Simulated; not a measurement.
# Formation energy and levels of the substitutional impurity Ge_Al in AlH3 (Fd-3m)

Wanted: the transition levels of a substitutional impurity in AlH3 (Fd-3m), from a cell of 128 host atoms with 1 Al taken out and 1 Ge put in.

Main program and level: unnamed code; place-levels on LDA runs: charge-transition levels and formation energies with image-charge correction and potential alignment at the atomic sites.

Most raw output is cut from this account.

## (1) Set-up

The cell holds 128 atoms: 31 Al, 96 H and 1 Ge. Cell: a = 12.656 Å, b = 12.656 Å, c = 12.656 Å, α = 60.0°, β = 60.0°, γ = 60.0°. It derives from AlH3 (space group Fd-3m). Nearest the centre at fractional (0.562, 0.312, 0.312): Ge65 at 0.00 Å, H74 at 1.71 Å, H16 at 1.71 Å, H71 at 1.71 Å, H13 at 1.71 Å, H69 at 1.71 Å, H11 at 1.71 Å, Al68 at 3.16 Å.

Screening for the image-charge correction: ε∞ = 3.71, ε0 = 7.72, computed on the host (DFPT, LDA).

The cell's shortest repeat is 12.7 Å.

## (2) The runs of each charge state

A transition level is the Fermi level at which two charge states cost the same, so each charge needs its own total energy, at its own relaxed structure.

Each atom starts 0.03 Å or so off its site in a random direction: a symmetric start keeps its symmetry, and would miss off-centre moves and Jahn–Teller distortions. Forces are taken at the zone centre alone. The cell holds 1 electron more than the neutral one, with a uniform background that keeps it neutral on the whole.

One state's input; the others differ in charge, spin, start and seed, and in occupations where the table says so.

qm1.relax/input.yaml reads:

```yaml
crystal:
  lattice:
    - [0.0, 8.94912975, 8.94912975]
    - [8.94912975, 0.0, 8.94912975]
    - [8.94912975, 8.94912975, 0.0]
  atoms:
    - { symbol: Al, position: [0.0625, 0.3125, 0.3125] }
    - { symbol: Al, position: [0.3125, 0.0625, 0.3125] }
[... 1 atom line left out ...]
    - { symbol: Al, position: [0.3125, 0.3125, 0.3125] }
[... 6 atom lines left out ...]
    - { symbol: H, position: [0.47373169, 0.47373169, 0.27626831] }
    - { symbol: H, position: [0.27626831, 0.27626831, 0.47373169] }
    - { symbol: H, position: [0.47373169, 0.27626831, 0.47373169] }
    - { symbol: H, position: [0.27626831, 0.47373169, 0.27626831] }
    - { symbol: H, position: [0.27626831, 0.47373169, 0.47373169] }
    - { symbol: H, position: [0.47373169, 0.27626831, 0.27626831] }
[... 2 atom lines left out ...]
    - { symbol: Al, position: [0.3125, 0.3125, 0.5625] }
[... 14 atom lines left out ...]
    - { symbol: Al, position: [0.3125, 0.5625, 0.3125] }
[... 30 atom lines left out ...]
    - { symbol: Ge, position: [0.5625, 0.3125, 0.3125] }
    - { symbol: Al, position: [0.8125, 0.0625, 0.3125] }
    - { symbol: Al, position: [0.8125, 0.3125, 0.0625] }
    - { symbol: Al, position: [0.8125, 0.3125, 0.3125] }
    - { symbol: H, position: [0.65126831, 0.15126831, 0.34873169] }
    - { symbol: H, position: [0.84873169, 0.34873169, 0.15126831] }
    - { symbol: H, position: [0.65126831, 0.34873169, 0.15126831] }
    - { symbol: H, position: [0.84873169, 0.15126831, 0.34873169] }
    - { symbol: H, position: [0.84873169, 0.15126831, 0.15126831] }
    - { symbol: H, position: [0.65126831, 0.34873169, 0.34873169] }
[... 20 atom lines left out ...]
    - { symbol: H, position: [0.77626831, 0.47373169, 0.97373169] }
[... 32 atom lines left out ...]
    - { symbol: H, position: [0.97373169, 0.77626831, 0.77626831] }
  host:
    repeats: [2, 2, 2]
    atoms:
      - { symbol: Al, position: [0.125, 0.625, 0.625] }
      - { symbol: Al, position: [0.625, 0.125, 0.625] }
      # ... 14 more atoms of the perfect host
total_charge: -1
basis:
  ecutwfc: 420
  xc_grid: 2
hamiltonian:
  xc: lda
kpoints:
  mp_grid: { grid: [1, 1, 1] }
scf:
  occupations: { method: fixed }
  max_iter: 60
output:
  forces: true
  charged_corrections:
    epsilon: 3.71
    static_epsilon: 7.72
    defect_position: [0.5625, 0.3125, 0.3125]
relax:
  f_tol: 0.02
  max_steps: 80
  random_displacement: { amplitude: 0.03, seed: 2020 }
checkpoint:
  write: "../qm1.relax.run"
  compress: false
  write_wavefunctions: true
  write_every: 100000
```

Run with:

```bash
dft run input.yaml --threads 2 --pin off --max-ram 3768MiB --backend cpu --events-out ev --progress --plain --runs-dir out
```

The run of this state that the levels use, under LDA:

qm1.point/input.yaml reads:

```yaml
crystal:
  checkpoint: "../qm1.relax.run"
  host: checkpoint
total_charge: -1
basis:
  ecutwfc: 420
  xc_grid: 2
hamiltonian:
  xc: lda
kpoints:
  mp_grid: { grid: [1, 1, 1] }
scf:
  occupations: { method: fixed }
  max_iter: 60
output:
  forces: true
  eigenvalues: true
  charged_corrections:
    epsilon: 3.71
    static_epsilon: 7.72
    defect_position: [0.5625, 0.3125, 0.3125]
  eigenstates: { localisation: true }
  populations: true
  band_densities: [{ bands: [v1, v1] }, { bands: [c1, c1] }]
  write_density: true
  write_potential: true
  volumetric_format: npy
checkpoint:
  write: "../qm1.point.run"
  compress: false
  write_wavefunctions: false
  write_every: 100000
```

Relaxations under LDA at the zone centre alone; times on 2 threads of Arm Neoverse V2, shared host:

```csv
charge,moment (μB),occupations,outcome,steps,largest displacement against the far atoms (Å),time
−1,0,fixed,converged,5,0.18,60 s
0,1,fixed,converged,4,0.06,94 s
+1,0,fixed,converged,5,0.07,54 s
```

Single points under LDA at the zone centre alone; times on 2 threads of Arm Neoverse V2, shared host:

```csv
charge,moment (μB),occupations,outcome,time
−1,0,fixed,converged,24 s
0,1,fixed,converged,63 s
+1,0,fixed,converged,25 s
```

Distances (Å) from Ge65 to the nearest atoms after relaxation with LDA:

```csv
charge,moment (μB),1.,2.,3.,4.,5.,6.
−1,0,H 1.80,H 1.80,H 1.80,H 1.80,H 1.80,H 1.80
0,1,H 1.72,H 1.72,H 1.72,H 1.72,H 1.72,H 1.72
+1,0,H 1.66,H 1.66,H 1.66,H 1.66,H 1.66,H 1.66
```

## (3) Levels against the band edges, LDA

A charged cell interacts with its images and the background, and its potential has another zero than the host's. place-levels removes the first by a point-charge model, screened by the static dielectric constant since the ions have relaxed around the charge, and the second by comparing potentials at atoms far from the defect.

The host is a run of the defect-free crystal in the same cutoffs, grids and k-points, so that basis and sampling errors cancel in part in the differences. The host is run in a cell of 16 atoms on a matching mesh. Its band edges are searched through the zone by a band path, so the gap is smaller than, or equal to, that on the mesh. Chemical potentials are energies per atom of Al (fcc) and Ge (diamond), run with the same functional and cutoff.

levels.point.yaml reads:

```yaml
host:
  run: host.point.run
states: [qm1.point.run, q0_M1.point.run, qp1.point.run]
geometry_from:
  qm1.point.run: qm1.relax.run
  q0_M1.point.run: q0_M1.relax.run
  qp1.point.run: qp1.relax.run
  host.point.run: host.relax.run
chemical_potentials:
  Al:
    energy: -512.883432
    dataset: <sha256 of the dataset>
  Ge:
    energy: -4215.719572
    dataset: <sha256 of the dataset>
```

Run with:

```bash
dft place-levels levels.point.yaml -- --threads 2 --pin off --max-ram 3768MiB
```

It took 0.21 s on 2 threads of Arm Neoverse V2, shared host.

Levels between the charges placed, in eV above the valence top:

```csv
,gap (eV),(+1/0),(0/−1)
LDA,2.85,1.52,1.78
```

Corrections by state:

```csv
charge,moment (μB),image terms and alignment (eV),band filling (eV),ε used,"over the lowest of its charge, as the program ranks them, band filling apart (eV)"
+1,0.0,0.257,-,7.72,0.000
0,1.0,0.000,-,-,0.000
−1,0.0,0.074,-,7.72,0.000
```

From the program's caveats on the states, each cut to its opening words:

- charge +1, −1: how wide its charge is, is not read beside other atoms or cores, and a band state would take no correction
- charge +1, 0 (1 μB), −1: its only k-point is the zone centre, where a defect's energies can be off by tenths of an eV or more
- charge −1: its alignment with the host at atomic sites is doubtful: the bonds of the host's hydrogens, which are not read, differ in the charged cell from the host's by [...]

The host's formation energy from the elements is -0.101 eV per atom; it sets how far the chemical potentials can move.

Limit set by the element alone; other compounds of these elements are not counted. Chemical potentials from the elements' reference states: Al 0.00 eV, H -0.14 eV, Ge 0.00 eV. Formation energy by charge state (Al-rich; gap 2.85 eV):

```csv
charge,at valence top (eV),at conduction bottom (eV),correction included (eV)
+1,0.98,3.83,0.26
0,2.49,2.49,0.00
−1,4.28,1.42,0.07
```

Fermi level (eV), lowest formation energy (eV) and a bar from the least value:
```
     0.00       0.98 
     0.26       1.24 #####
     0.52       1.50 ##########
     0.78       1.76 ###############
     1.04       2.01 #####################
     1.30       2.27 ##########################
     1.56       2.49 ##############################
     1.82       2.46 #############################
     2.08       2.20 ########################
     2.34       1.94 ###################
     2.59       1.68 ##############
     2.85       1.42 #########
```

Limit set by the element alone; other compounds of these elements are not counted. Chemical potentials from the elements' reference states: H 0.00 eV, Al -0.41 eV, Ge 0.00 eV. Formation energy by charge state (H-rich; gap 2.85 eV):

```csv
charge,at valence top (eV),at conduction bottom (eV),correction included (eV)
+1,0.57,3.43,0.26
0,2.09,2.09,0.00
−1,3.87,1.02,0.07
```

(Fermi level (eV), lowest formation energy (eV)): (0.00, 0.57), (0.26, 0.83), (0.52, 1.09), (0.78, 1.35), (1.04, 1.61), (1.30, 1.87), (1.56, 2.09), (1.82, 2.05), (2.08, 1.80), (2.34, 1.54), (2.59, 1.28), (2.85, 1.02)

## (4) Another choice

The levels are placed again with one choice changed, to see how much they rest on it.

levels.try0.yaml is levels.point.yaml with these lines changed:

```diff
+epsilon: 3.71
+static_epsilon: 3.71
```

Run with:

```bash
dft place-levels levels.try0.yaml -- --threads 2 --pin off --max-ram 3768MiB
```

It took 0.2 s on 2 threads of Arm Neoverse V2, shared host.

The change: the electronic dielectric constant for relaxed ions.

Levels in eV above the valence top; the changed ones are not the defect's:

```csv
,gap (eV),(+1/0),(0/−1)
changed,2.85,1.34,1.96
as set up,2.85,1.52,1.78
```

The largest shift is 0.17 eV.

## (5) Another choice

In this try the input is made faulty on purpose, to show what that does.

Another version of the file is tried.

levels.try1.yaml is levels.point.yaml with these lines changed:

```diff
-  Al:
-    energy: -512.883432
-    dataset: <sha256 of the dataset>
-  Ge:
-    energy: -4215.719572
-    dataset: <sha256 of the dataset>
+  Al: -512.883432
+  Ge: -4215.719572
```

Run with:

```bash
dft place-levels levels.try1.yaml -- --threads 2 --pin off --max-ram 3768MiB
```

The job ended after 0.01 s (2 threads of Arm Neoverse V2, shared host).

The change: chemical potentials as bare numbers.

The command refused this file.

## (6) Summary of results

```
gap of the host                                                          : 2.85 eV (LDA)
level (plus 1/0)                                                         : 1.52 eV above the valence top
level (0/minus 1)                                                        : 1.78 eV above the valence top
lowest of the charges placed, just above the valence top (0.02 eV)       : +1
lowest of the charges placed, just below the conduction bottom (0.02 eV) : −1
lowest formation energy at mid-gap of the charges run, Al-rich           : 2.40 eV
lowest formation energy at mid-gap of the charges run, H-rich            : 2.00 eV
```

What this shows: Of the charges placed (−1, 0 and +1), the lowest changes at 1.52 eV (+1/0) and 1.78 eV (0/−1) above the valence top, in a gap of 2.85 eV. Charges above +1 and below −1 were not placed, so these runs say nothing of levels that involve them. States placed: +1 at 0 μB; 0 at 1 μB; −1 at 0 μB. Other spin states or structures, where not listed, weren't placed. Ge is taken at its element; compounds, which aren't counted here, bound the chemical potentials and would shift these formation energies. The program doubts the alignment of potentials for at least one state, a sign that the cell is small. What this leaves open: sampling at the zone centre alone can move energies of charged and open-shell states by tenths of an eV or more in cells of this size; LDA makes the gap too small and tends to spread out bound carriers.

[Logs are printed without paths, hosts, clocks, repeated set-up lines and the standing remarks that a program may print on its own settings, such as how far it seeks lower states.]

[Hosts, paths, dates, database ids (printed as entryN), source tags and the programs' standing remarks are cut or masked in the printed files.]

[Where a table of states has a column of steps, it counts the stored structures, which are thinned; the runs took as many ionic steps or more.]

[A defect's name tells the site on which it was built; relaxed atoms can leave that site.]

[For some hosts the program warned that the k-mesh of the response run may be too coarse for force constants and the static dielectric constant; such warnings are not shown here.]
